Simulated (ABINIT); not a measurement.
Two runs on K2PtC2 (P-3m1).

The structure is trigonal, space group P-3m1 (No. 164). The conventional cell has a = 5.138 Å, b = 5.138 Å, c = 5.195 Å, α = 90.00°, β = 90.00°, γ = 120.00°. Nearest to K lie 6 C at 3.01 to 3.46 Å and 3 Pt at 3.30 Å. Nearest to Pt lie 4 C at 1.96 to 3.23 Å and 6 K at 3.30 Å. Nearest to C lie 1 C at 1.27 Å and 2 Pt at 1.96 to 3.23 Å and 6 K at 3.01 to 3.46 Å. Farther neighbours are not listed.

```xyz
5
Lattice="5.1383 0.0000 0.0000 -2.5692 4.4499 0.0000 0.0000 0.0000 5.1945" Properties=species:S:1:pos:R:3 pbc="T T T"
K     0.0000    2.9666    4.0426
K     2.5692    1.4833    1.1520
Pt    0.0000    0.0000    2.5973
C     0.0000    0.0000    4.5602
C     0.0000    0.0000    0.6343
```

The cell and positions are those that the Materials Project relaxed with its own functionals (PBE, PBE+U or r2SCAN), kept fixed. Spin-orbit coupling is left out unless a run names it.

The first (ABINIT, G0W0 on LDA, norm-conserving files, 3×3×2 mesh, 100 bands, screening to 106.1 eV, Godby-Needs plasmon pole) moved the gap on the mesh from 1.14 eV to 1.86 eV.

What gap does the second give (ABINIT, evGW0 on LDA, norm-conserving files, 3×3×2 mesh, 100 bands, screening to 106.1 eV, Godby-Needs plasmon pole, carried to self-consistency)?

1.95 eV, that is +0.08 eV from the first. Updating the levels in G widens the gap a little.

A denser mesh or path gives a starting gap of 0.82 eV: the GW mesh misses a band edge, so its gaps are not the fundamental one.

The 3×3×2 mesh is coarse for this cell, which bears on the long-range parts of exchange and screening.

Wall times in the study that this comes from, which may hold more runs than are used here (ABINIT, LDA, K2PtC2, 5 atoms, cutoff 37 Ha), all on 4 MPI ranks of Arm Neoverse V1, shared host:

| run | k-mesh | bands | screening cutoff | frequencies | runs | wall time |
| --- | --- | --- | --- | --- | --- | --- |
| SCF | 6×6×4 | – | – | – | 1 | 88 s |
| states at fixed density | 3×3×2 | 110 | – | – | 1 | 75 s |
| screening | 3×3×2 | 100 | 3.9 Ha | plasmon pole | 1 | 47 s |
| G0W0 self-energy | 3×3×2 | 100 | 3.9 Ha | plasmon pole | 1 | 17 s |
| evGW0 self-energy, one cycle | 3×3×2 | 100 | 3.9 Ha | plasmon pole | 3 | 1.7 min each |

Each time is that of one step. Some steps read the files of earlier runs, which need not all be listed here.

[Paths, hosts, dates, memory and timing lines, banners, echoed tables and standing remarks are left out of the program output.]

[Logs are printed without paths, hosts, clocks, repeated set-up lines and the standing remarks that a program may print on its own settings, such as how far it seeks lower states.]

[Runs of the session that timed out or met a known fault of the program may be left out.]

[Hosts, paths, dates, database ids (printed as entryN), source tags and the programs' standing remarks are cut or masked in the printed files.]

[G0W0 gaps are taken among the corrected bands and points alone; a level outside them can change the order at an edge.]

[Where the unnamed code stands beside ABINIT at settings called matched, ABINIT's density can come from a denser mesh and the files from another edition; pairs whose starting gaps differed by over 0.03 eV were left out, so agreement reads better than it is.]
